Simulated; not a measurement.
## NaTaSe2 (model structure): optical spectrum from first principles

Aim: the dielectric function of NaTaSe2 (model structure), and the optical constants that follow from it. The structure is a model built here, which may or may not match a known phase. It was built so: All S replaced by Se and V replaced by Ta in the R3m structure of NaVS2.

Calculated with an electronic-structure code; DFT, PBE, plane-wave PAW, default files, scalar-relativistic, independent-particle optical response without local fields.

### 1. Starting point

It takes space group R3m (No. 160, trigonal). Conventional cell: a = 3.614 Å, b = 3.614 Å, c = 22.701 Å, α = 90.00°, β = 90.00°, γ = 120.00°. Ta has 6 Se at 2.45 to 2.58 Å nearest. Nearest to Se lie 3 Ta at 2.58 Å and 3 Na at 3.03 Å. Nearest to Se lie 3 Ta at 2.45 Å and 3 Na at 3.31 Å. Nearest to Na lie 6 Se at 3.03 to 3.31 Å. All S replaced by Se and V replaced by Ta in the R3m structure of NaVS2. Farther neighbours and most contacts between anions are not listed.

### 2. Relaxation

Spectra hang on bond lengths, so the cell is first brought to its minimum.

This step: DFT, PBE, plane-wave PAW, default files, scalar-relativistic, relaxation.

Contents of input.yaml:

```yaml
crystal:
  lattice:
    - [1.80677675, 1.04314304, 7.5669351]
    - [-1.80677675, 1.04314304, 7.5669351]
    - [0.0, -2.08628608, 7.5669351]
  atoms:
    - { symbol: Ta, position: [0.0, 0.0, 0.0] }
    - { symbol: Se, position: [0.6, 0.6, 0.6] }
    - { symbol: Se, position: [0.39, 0.39, 0.39] }
    - { symbol: Na, position: [0.17, 0.17, 0.17] }
kpoints:
  mp_grid: { grid: [7, 7, 7] }
scf:
  occupations: { method: fermi_dirac, width: 0.05 }
hamiltonian:
  xc: pbe
  pseudopotentials: { kind: paw }
output:
  forces: true
  stress: true
relax:
  f_tol: 0.02
  max_steps: 50
  cell: {}
```

The run is started by

```
$ dft run input.yaml --threads 4 --pin off --max-ram 8192MiB --backend cpu --events-out ev --progress --plain --runs-dir out
```

Numbers of over 12 decimals in the logs are rounded to 6 here.

What it wrote:

```text
basis.fft_grid_basis auto: the FFT boxes are laid along the combinations [[1, 0, -1], [0, 1, -1], [0, 0, 1]] of the cell's own vectors, 3.614, 3.614 and 7.849 Å long. The dense box has 25×25×54 points. Along the cell's own vectors, as sized, it would have 54×54×54, 4.67 times as many. Of the 6 symmetry operations that the crystal satisfies within crystal.symmetry.tolerance (time reversal apart; of a slab, those that  [...]
Engine: dft, x86_64-unknown-linux-gnu
Pseudopotentials: kind: paw
Pseudopotential: Ta, paw, valence charge 13, recommended cutoff 420 eV (normal), Ta.paw
Pseudopotential: Se, paw, valence charge 16, recommended cutoff 420 eV (normal), Se.paw
Pseudopotential: Na, paw, valence charge 9, recommended cutoff 420 eV (normal), Na.paw
Functional definition: PBE
  parameter kappa = 0.804
  parameter beta = 0.066725
  exchange = pbe_x(kappa = kappa, mu = beta*pi^2/3)
  correlation = pbe_c(beta = beta)
Crystal: 4 atoms, lattice volume = 85.570 Å³
Basis set: ecut = 420 eV, 1663 PW (Γ), FFT grids on a1−a3, a2−a3, a3, exchange–correlation on 50×50×108 points (8 copies of the dense FFT grid, shifted against one another)
Bands: 33, of which v1, the nominal top of the filled ones, is band 27 counted from 1 (26 counted from 0)
Symmetry: 6 space group operations
Space group: R3m (ITA 160), of the structure as read, at distance tolerance 4.4e-5 Å
k-points: 44 of 343 (time reversal used)
Non-local potential: Ta, projectors of the file, l = 0: 3, l = 1: 2, l = 2: 2, l = 3: 1
Non-local potential: Se, projectors of the file, l = 0: 2, l = 1: 2, l = 2: 3, l = 3: 1
Non-local potential: Na, projectors of the file, l = 0: 3, l = 1: 2, l = 2: 1
PAW form: soft (Blöchl's): semilocal exchange-correlation on the pseudo side does not see the compensation charge
PAW one-centre angular grid: Ta, 590 points (default); XC on 64 Gauss nodes
PAW one-centre angular grid: Se, 590 points (default); XC on 64 Gauss nodes
PAW one-centre angular grid: Na, 110 points (default); XC on 64 Gauss nodes
Initial density: superposition of atomic densities (neutral atoms: chi_scale 0, normalization atom), corrected by the library's trained network
Initial wavefunctions: pseudopotential atomic-orbital guess
Functional: x = pbe(κ = 0.804, μ = 0.219515), c = pbe(β = 0.066725)
SCF iter   1: F=—  HF=-22359.108695 eV  |F-HF|=—  |Δ(HF+E_count)|=         —  Δρ=3.69e-3  dr2=4.06e-2  ethr=1.77e-3  ⟨swp⟩=6.0  Hψ=5676  notcnv=0
preconditioner: auto → LDOS  [metal: Δε(μ)=0.097 eV  Ē_g=9.045 eV  σ=0.050 eV  W_gap=0.45  n_scr=30 (ndim 8)  ℏωp=17.0 eV  f_vac=0.099  D(μ)=1.39/eV (n_scr^D=4)  β→1.0]
SCF iter   2: F=—  HF=-22359.108371 eV  |F-HF|=—  |Δ(HF+E_count)|=   3.23e-4  Δρ=2.27e-3  dr2=1.57e-2  ethr=7.51e-5  ⟨swp⟩=2.3  Hψ=2364  notcnv=0  defer=8
SCF iter   3: F=—  HF=-22359.105797 eV  |F-HF|=—  |Δ(HF+E_count)|=   2.57e-3  Δρ=4.98e-4  dr2=4.54e-4  ethr=2.91e-5  ⟨swp⟩=2.0  Hψ=2008  notcnv=0  defer=8
SCF iter   4: F=—  HF=-22359.105773 eV  |F-HF|=—  |Δ(HF+E_count)|=   2.41e-5  Δρ=1.19e-4  dr2=1.46e-5  ethr=8.40e-7  ⟨swp⟩=2.0  Hψ=1825  notcnv=0  defer=8
SCF iter   5: F=—  HF=-22359.105785 eV  |F-HF|=—  |Δ(HF+E_count)|=   1.16e-5  Δρ=2.73e-5  dr2=5.99e-7  ethr=2.70e-8  ⟨swp⟩=2.0  Hψ=2558  notcnv=0  defer=8
SCF iter   6: F=-22359.105785 eV  HF=-22359.105785 eV  |F-HF|=2.50e-8  |Δ(HF+E_count)|=   1.84e-7  Δρ=8.50e-6  dr2=5.05e-8  ethr=1.85e-10  ⟨swp⟩=5.0  Hψ=5567  notcnv=0
SCF 1 converged in 6 iterations: F = -22359.105785 eV  dr2 = 5.05e-8
  greatest PAW one-centre occupation: 1.000 electrons in one spin orbital (limit 2), on the Se atom at site 2 (counted from 0), in its partial waves of l = 2
relax step   1: F+E_penalty+E_count = -22359.10578472 eV  Δ(F+E_penalty+E_count) = +0.000e0 eV  max|allowed force component| = 4.398e0 eV/Å  Δτ_max = 0.0000 Å  P = +11.380 GPa  Ω = 85.570 Å³  (6 SCF iters, dr2 threshold 1.00e-7 eV, accepted)
Crystal: 4 atoms, lattice volume = 88.882 Å³
Basis set: ecut = 420 eV, 1705 PW (Γ), FFT grids on a1−a3, a2−a3, a3, exchange–correlation on 50×50×108 points (8 copies of the dense FFT grid, shifted against one another)
Initial density: handed on by an earlier stage of this run
Initial wavefunctions: those handed on with the density
iter 1 solved again at ethr=3.67e-4 eV; its pass at ethr=3.10e-3 eV (dr2=1.98e-1 eV) is discarded
SCF iter   1: F=—  HF=-22359.950133 eV  |F-HF|=—  |Δ(HF+E_count)|=         —  Δρ=1.33e-2  dr2=1.99e-1  ethr=3.67e-4  ⟨swp⟩=1.0  Hψ=7681  notcnv=0
preconditioner: auto → LDOS  [metal: Δε(μ)=0.108 eV  Ē_g=8.606 eV  σ=0.050 eV  W_gap=0.48  n_scr=30 (ndim 8)  ℏωp=16.7 eV  f_vac=0.075  D(μ)=0.91/eV (n_scr^D=2)  β→1.0]
SCF iter   2: F=—  HF=-22359.950429 eV  |F-HF|=—  |Δ(HF+E_count)|=   2.96e-4  Δρ=8.81e-3  dr2=2.26e-1  ethr=3.67e-4  ⟨swp⟩=3.6  Hψ=3078  notcnv=0
SCF iter   3: F=—  HF=-22359.895553 eV  |F-HF|=—  |Δ(HF+E_count)|=   5.49e-2  Δρ=1.18e-3  dr2=2.69e-3  ethr=3.67e-4  ⟨swp⟩=3.0  Hψ=2269  notcnv=0
SCF iter   4: F=—  HF=-22359.895624 eV  |F-HF|=—  |Δ(HF+E_count)|=   7.08e-5  Δρ=3.93e-4  dr2=1.80e-4  ethr=4.98e-6  ⟨swp⟩=2.1  Hψ=1936  notcnv=0
SCF iter   5: F=—  HF=-22359.895645 eV  |F-HF|=—  |Δ(HF+E_count)|=   2.14e-5  Δρ=7.48e-5  dr2=3.98e-6  ethr=3.33e-7  ⟨swp⟩=2.1  Hψ=2441  notcnv=0
SCF iter   6: F=—  HF=-22359.895647 eV  |F-HF|=—  |Δ(HF+E_count)|=   1.18e-6  Δρ=2.19e-5  dr2=4.94e-7  ethr=7.41e-10  ⟨swp⟩=5.0  Hψ=6249  notcnv=0
SCF iter   7: F=-22359.895647 eV  HF=-22359.895647 eV  |F-HF|=1.70e-8  |Δ(HF+E_count)|=   1.05e-7  Δρ=7.43e-6  dr2=5.37e-8  ethr=7.41e-10  ⟨swp⟩=4.2  Hψ=4987  notcnv=0
SCF 2 converged in 7 iterations: F = -22359.895647 eV  dr2 = 5.37e-8
  greatest PAW one-centre occupation: 1.000 electrons in one spin orbital (limit 2), on the Se atom at site 1 (counted from 0), in its partial waves of l = 2
relax step   2: F+E_penalty+E_count = -22359.89564663 eV  Δ(F+E_penalty+E_count) = -7.899e-1 eV  max|allowed force component| = 6.586e-1 eV/Å  Δτ_max = 0.1949 Å  P = -0.964 GPa  Ω = 88.882 Å³  energy of the carried Pulay correction = -4.543e-4 eV  (7 SCF iters, dr2 threshold 4.00e-7 eV, accepted)
Crystal: 4 atoms, lattice volume = 87.596 Å³
Basis set: ecut = 420 eV, 1675 PW (Γ), FFT grids on a1−a3, a2−a3, a3, exchange–correlation on 50×50×108 points (8 copies of the dense FFT grid, shifted against one another)
iter 1 solved again at ethr=2.73e-5 eV; its pass at ethr=3.10e-3 eV (dr2=1.47e-2 eV) is discarded
SCF iter   1: F=—  HF=-22359.938464 eV  |F-HF|=—  |Δ(HF+E_count)|=         —  Δρ=3.60e-3  dr2=1.50e-2  ethr=2.73e-5  ⟨swp⟩=1.0  Hψ=6701  notcnv=0
preconditioner: auto → LDOS  [metal: Δε(μ)=0.062 eV  Ē_g=8.547 eV  σ=0.050 eV  W_gap=0.30  n_scr=30 (ndim 8)  ℏωp=16.8 eV  f_vac=0.069  D(μ)=0.96/eV (n_scr^D=2)  β→1.0]
SCF iter   2: F=—  HF=-22359.937882 eV  |F-HF|=—  |Δ(HF+E_count)|=   5.81e-4  Δρ=2.10e-3  dr2=1.52e-2  ethr=2.73e-5  ⟨swp⟩=2.4  Hψ=2784  notcnv=0
SCF iter   3: F=—  HF=-22359.934857 eV  |F-HF|=—  |Δ(HF+E_count)|=   3.03e-3  Δρ=2.83e-4  dr2=1.96e-4  ethr=2.73e-5  ⟨swp⟩=2.0  Hψ=2031  notcnv=0
SCF iter   4: F=—  HF=-22359.934822 eV  |F-HF|=—  |Δ(HF+E_count)|=   3.57e-5  Δρ=8.02e-5  dr2=3.61e-6  ethr=3.62e-7  ⟨swp⟩=2.0  Hψ=1804  notcnv=0
SCF iter   5: F=—  HF=-22359.934824 eV  |F-HF|=—  |Δ(HF+E_count)|=   2.16e-6  Δρ=1.82e-5  dr2=7.66e-7  ethr=7.41e-10  ⟨swp⟩=5.0  Hψ=5450  notcnv=0
SCF iter   6: F=-22359.934824 eV  HF=-22359.934824 eV  |F-HF|=1.29e-8  |Δ(HF+E_count)|=   4.17e-8  Δρ=3.75e-6  dr2=2.02e-8  ethr=7.41e-10  ⟨swp⟩=4.0  Hψ=4844  notcnv=0
SCF 3 converged in 6 iterations: F = -22359.934824 eV  dr2 = 2.02e-8
relax step   3: F+E_penalty+E_count = -22359.93482382 eV  Δ(F+E_penalty+E_count) = -3.918e-2 eV  max|allowed force component| = 3.256e-1 eV/Å  Δτ_max = 0.0463 Å  P = -1.164 GPa  Ω = 87.596 Å³  energy of the carried Pulay correction = -2.800e-4 eV  (6 SCF iters, dr2 threshold 4.00e-7 eV, accepted)
[...]
relax step   4: F+E_penalty+E_count = -22359.96727845 eV  Δ(F+E_penalty+E_count) = -3.245e-2 eV  max|allowed force component| = 1.453e-1 eV/Å  Δτ_max = 0.0926 Å  P = -0.030 GPa  Ω = 84.036 Å³  energy of the carried Pulay correction = +2.164e-4 eV  (6 SCF iters, dr2 threshold 4.00e-7 eV, accepted)
[...]
relax step   5: F+E_penalty+E_count = -22359.97016873 eV  Δ(F+E_penalty+E_count) = -2.890e-3 eV  max|allowed force component| = 2.270e-2 eV/Å  Δτ_max = 0.0227 Å  P = +0.003 GPa  Ω = 84.646 Å³  energy of the carried Pulay correction = +1.298e-4 eV  (5 SCF iters, dr2 threshold 4.00e-7 eV, accepted)
[...]
relax step   6: F+E_penalty+E_count = -22359.97025798 eV  Δ(F+E_penalty+E_count) = -8.925e-5 eV  max|allowed force component| = 2.160e-3 eV/Å  Δτ_max = 0.0045 Å  P = -0.010 GPa  Ω = 84.601 Å³  energy of the carried Pulay correction = +1.363e-4 eV  (5 SCF iters, dr2 threshold 3.22e-8 eV, accepted)
Basis set: ecut = 420 eV, 1621 PW (Γ), FFT grids on a1−a3, a2−a3, a3, exchange–correlation on 48×48×108 points (8 copies of the dense FFT grid, shifted against one another)
Initial wavefunctions: pseudopotential atomic-orbital guess (no wavefunctions were taken with the density)
iter 1 solved again at ethr=3.55e-8 eV; its pass at ethr=3.10e-3 eV (dr2=1.92e-5 eV) is discarded
SCF iter   1: F=—  HF=-22359.969329 eV  |F-HF|=—  |Δ(HF+E_count)|=         —  Δρ=2.48e-4  dr2=1.51e-6  ethr=3.55e-8  ⟨swp⟩=3.1  Hψ=9606  notcnv=0
preconditioner: auto → LDOS  [metal: Δε(μ)=0.049 eV  Ē_g=8.653 eV  σ=0.050 eV  W_gap=0.24  n_scr=30 (ndim 8)  ℏωp=17.1 eV  f_vac=0.060  D(μ)=1.08/eV (n_scr^D=2)  β→1.0]
SCF iter   2: F=—  HF=-22359.970157 eV  |F-HF|=—  |Δ(HF+E_count)|=   8.28e-4  Δρ=1.22e-5  dr2=9.08e-7  ethr=2.80e-9  ⟨swp⟩=2.0  Hψ=1998  notcnv=0
SCF iter   3: F=—  HF=-22359.970156 eV  |F-HF|=—  |Δ(HF+E_count)|=   6.47e-7  Δρ=8.17e-6  dr2=6.11e-8  ethr=1.68e-9  ⟨swp⟩=2.0  Hψ=1745  notcnv=0
SCF iter   4: F=—  HF=-22359.970156 eV  |F-HF|=—  |Δ(HF+E_count)|=   4.90e-7  Δρ=1.99e-6  dr2=9.49e-9  ethr=1.13e-10  ⟨swp⟩=2.2  Hψ=2546  notcnv=0
SCF iter   5: F=—  HF=-22359.970156 eV  |F-HF|=—  |Δ(HF+E_count)|=   1.23e-8  Δρ=6.50e-7  dr2=1.30e-9  ethr=1.76e-11  ⟨swp⟩=2.0  Hψ=1739  notcnv=0
SCF iter   6: F=—  HF=-22359.970156 eV  |F-HF|=—  |Δ(HF+E_count)|=  8.40e-10  Δρ=1.27e-7  dr2=7.61e-11  ethr=2.40e-12  ⟨swp⟩=2.1  Hψ=1822  notcnv=0
SCF iter   7: F=-22359.970156 eV  HF=-22359.970156 eV  |F-HF|=0.00e0  |Δ(HF+E_count)|=  3.27e-11  Δρ=2.68e-8  dr2=8.19e-13  ethr=1.00e-12  ⟨swp⟩=4.0  Hψ=4694  notcnv=0
SCF 7 converged in 7 iterations: F = -22359.970156 eV  dr2 = 8.19e-13
relax step   7: F+E_penalty+E_count = -22359.97015637 eV  Δ(F+E_penalty+E_count) = +1.016e-4 eV  max|allowed force component| = 2.169e-3 eV/Å  Δτ_max = 0.0000 Å  P = -0.014 GPa  Ω = 84.601 Å³  stress off target by 1.45e-2 GPa  SCF on the basis re-selected at this cell (its energy is not comparable with the rows above)  (7 SCF iters)
basis re-selected at this cell: Δ(F+E_penalty+E_count) = +1.016e-4 eV, ΔP = -0.004 GPa vs the last step (what re-selecting the basis moved, of the pressure what is left beyond the Pulay correction that the steps carried, after the strain that the cell walked since its last selection, with what the two solves' SCF thresholds leave and, on support functions, any second-order correction that the steps lacked; it is no measure of the basis error at this ecutwfc). The dense FFT grid was sized anew with the basis: this SCF ran on 24×24×54 points, the steps before it on 25×25×54, so part of this shift can come from that change (see relax.cell in the input reference). [rest of the remark cut]
SCF converged after 7 iterations
Free energy (F): -22359.970156 eV
Harris-Foulkes:  -22359.970156 eV  (|F-HF|=0.00e0)
Internal energy: -22359.961040 eV  (E = F + TS)
E sigma→0 (E₀):  -22359.965598 eV
Entropy (-TS):   -0.009117 eV (-2.279 meV/atom)
Fermi energy:    11.159992 eV
--- Per-component energies (eV) ---
  E_band       = -1083.330511
  E_kinetic    = 726.265092
  E_local      = -6970.134680  (includes V_loc(G=0)·N_el)
  E_nonlocal   = -1062.578880
  E_hartree    = 3195.120088
  E_xc         = -467.379942
  E_vxc        = -452.661124  (∫ρ·V_xc dr)
  E_paw        = -12482.140522  (= ΣΔE_a)
  E_vpaw       = 285.539925  (= ΣTr[D̂ρ^β])
  E_aug_tail   = -0.001073  (compensation charges beyond the density's cutoff)
  E_ewald      = -5299.111122
  E_smearing   = -0.009117  (= −TS)
  E_closure    = 0.000000  (closes the sum)
  Σ components = -22359.970156   (vs F -22359.970156, Δ=0.00e0)
--- Forces (eV/Å), atoms counted from 1 ---
  atom   1  Ta    -0.00000000     0.00000000     0.00002952
  atom   2  Se     0.00000000    -0.00000000    -0.00021263
  atom   3  Se    -0.00000000     0.00000000    -0.00198619
  atom   4  Na    -0.00000000     0.00000000     0.00216945
  max |Σ_I F_I| component: 1.57e-7 eV/Å
--- Stress (GPa, compression-positive) ---
       -0.014454       0.000000      -0.000000
        0.000000      -0.014454      -0.000000
       -0.000000      -0.000000      -0.012372
  P = ⅓ Tr σ = -0.0138 GPa (-0.138 kbar)
--- Relaxed structure (6 steps of the walk, 6 accepted, 1 SCFs on fresh bases) ---
  F+E_penalty+E_count = -22359.97015637 eV   max|allowed force component| = 2.169e-3 eV/Å   (the final SCF, on the basis selected at the relaxed cell)
  cell:  # Å, volume = 84.6005 Å³
    - [1.785363, 1.030780, 7.661771]
    - [-1.785363, 1.030780, 7.661771]
    - [0, -2.061560, 7.661771]
  atoms:
    - { symbol: Ta, position: [-0.0015117, -0.0015117, -0.0015117] }
    - { symbol: Se, position: [0.593135, 0.593135, 0.593135] }
    - { symbol: Se, position: [0.403715, 0.403715, 0.403715] }
    - { symbol: Na, position: [0.164662, 0.164662, 0.164662] }
```

The job ended after 10 s (4 threads of Intel Xeon 6975P-C (Granite Rapids), shared host; peak memory 0.48 GiB; 37 s of CPU time).

Step by step:

```
step  energy less that of the first step (eV)  largest force component (eV/Å)  pressure (GPa)  volume (Å³)
   1                                   0.0000                          4.3976           11.38        85.57
   2                                  -0.7899                          0.6586           -0.96        88.88
   3                                  -0.8290                          0.3256           -1.16        87.60
   4                                  -0.8615                          0.1453           -0.03        84.04
   5                                  -0.8644                          0.0227            0.00        84.65
   6                                  -0.8645                          0.0022           -0.01        84.60
  7*                                  -0.8644                          0.0022           -0.01        84.60
```

Relaxation steps marked * repeat the geometry before them on a plane-wave basis chosen anew for their cell, so energy and pressure can jump there.

The run keeps the 6 symmetry operations that it works with, so distortions that break them were not tested.

```csv
"conventional cell, symmetrised",before,after,change
a (Å),3.614,3.571,-1.2 %
b (Å),3.614,3.571,-1.2 %
c (Å),22.701,22.985,+1.3 %
volume (Å³/atom),21.39,21.15,-1.1 %
```

The atoms that moved most (Å, as changes of fractional coordinates times the final cell):

| atom | dx | dy | dz | length |
| --- | --- | --- | --- | --- |
| Se3 | 0.000 | 0.000 | 0.315 | 0.315 |
| Se2 | 0.000 | 0.000 | -0.158 | 0.158 |
| Na4 | 0.000 | 0.000 | -0.123 | 0.123 |
| Ta1 | 0.000 | 0.000 | -0.035 | 0.035 |

The relaxation ends with a largest force component of 0.0022 eV/Å and a pressure of -0.01 GPa.

(Continued in part 2 of 2.)

[Logs are printed without paths, hosts, clocks, repeated set-up lines and the standing remarks that a program may print on its own settings, such as how far it seeks lower states.]

[Hosts, paths, dates, database ids (printed as entryN), source tags and the programs' standing remarks are cut or masked in the printed files.]
